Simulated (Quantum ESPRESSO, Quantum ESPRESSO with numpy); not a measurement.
```
! title: ZnO (zincite): polar coupling, polarons and model mobilities
! method: DFT PBEsol, scalar-relativistic, plane waves, GBRV ultrasoft pseudopotentials
! program: Quantum ESPRESSO 7.5 and Quantum ESPRESSO with numpy post-processing
! settings of one run: cutoff 45 Ry, 9×9×6 k-mesh, fixed occupations, acoustic sum rule “simple”, q direction (0, 0, 1)
! notes: The continuum model cannot tell whether a carrier traps itself on a few atoms, as holes do in many halides and oxides. These are closed-form models on parabolic, isotropic bands, good for trends. They leave out intervalley, optical deformation and piezoelectric scattering, so where polar coupling is weak the mobilities can be several times too high, for holes up to ten times. Semilocal functionals usually give gaps that are too small, and light masses that are too light along with them.
! electron polaron: α = 0.43, binding 28.4 meV, Hellwarth mobility (polar modes) 766 cm²/Vs at 300 K
! hole polaron: α = 1.6, binding 108 meV, Hellwarth mobility (polar modes) 10.8 cm²/Vs at 300 K
! electron hydrogenic level: 15.9 meV, effective-mass donor or acceptor, conductivity mass and static constant
! electron bohr radius: 42.1 Å
! Fröhlich estimate of the gap shift: -133.1 meV, zero-point, weak-coupling estimate
CELL_PARAMETERS angstrom
3.23083 0.00000 0.00000
-1.61541 2.79798 0.00000
0.00000 0.00000 5.21596
ATOMIC_POSITIONS crystal
Zn 0.33333 0.66667 0.50005
Zn 0.66667 0.33333 0.00005
O 0.66667 0.33333 0.37896
O 0.33333 0.66667 0.87896
```

Wall times in the study that this comes from, which may hold more runs than are used here (PBEsol, ZnO, 4 atoms, cutoff 45 Ry), on shared hosts:

| program | run | k-mesh | dense mesh | hardware | runs | wall time |
| --- | --- | --- | --- | --- | --- | --- |
| Quantum ESPRESSO's pw.x | SCF | 6×6×4 | – | 4 MPI ranks of Arm Neoverse V2 | 1 | 5.5 s |
| Quantum ESPRESSO's pw.x | cell relaxation | 9×9×6 | – | 4 MPI ranks of Arm Neoverse V2 | 1 | 94 s |
| Quantum ESPRESSO's pw.x | SCF | 9×9×6 | – | 4 MPI ranks of Arm Neoverse V2 | 1 | 13 s |
| Quantum ESPRESSO's pw.x | states at fixed density | 18×18×8 | 18×18×8 | 4 MPI ranks of Arm Neoverse V2 | 1 | 17 s |
| Quantum ESPRESSO's pw.x | bands at fixed density | – | – | 4 MPI ranks of Arm Neoverse V2 | 2 | 7.7 to 13 s each |
| Quantum ESPRESSO's ph.x | phonons by linear response | 9×9×6 | – | 4 MPI ranks of Arm Neoverse V2 | 1 | 11 min |
| Quantum ESPRESSO's dynmat.x | zone-centre modes, IR and Raman | 9×9×6 | – | 1 thread of Arm Neoverse V2 | 3 | 0.47 s each |

Each time is that of one step. Some steps read the files of earlier runs, which need not all be listed here.

[Launcher and loader lines and one remark on files are left out of these logs.]

[Logs are printed without paths, hosts, clocks, repeated set-up lines and the standing remarks that a program may print on its own settings, such as how far it seeks lower states.]

[Hosts, paths, dates, database ids (printed as entryN), source tags and the programs' standing remarks are cut or masked in the printed files.]
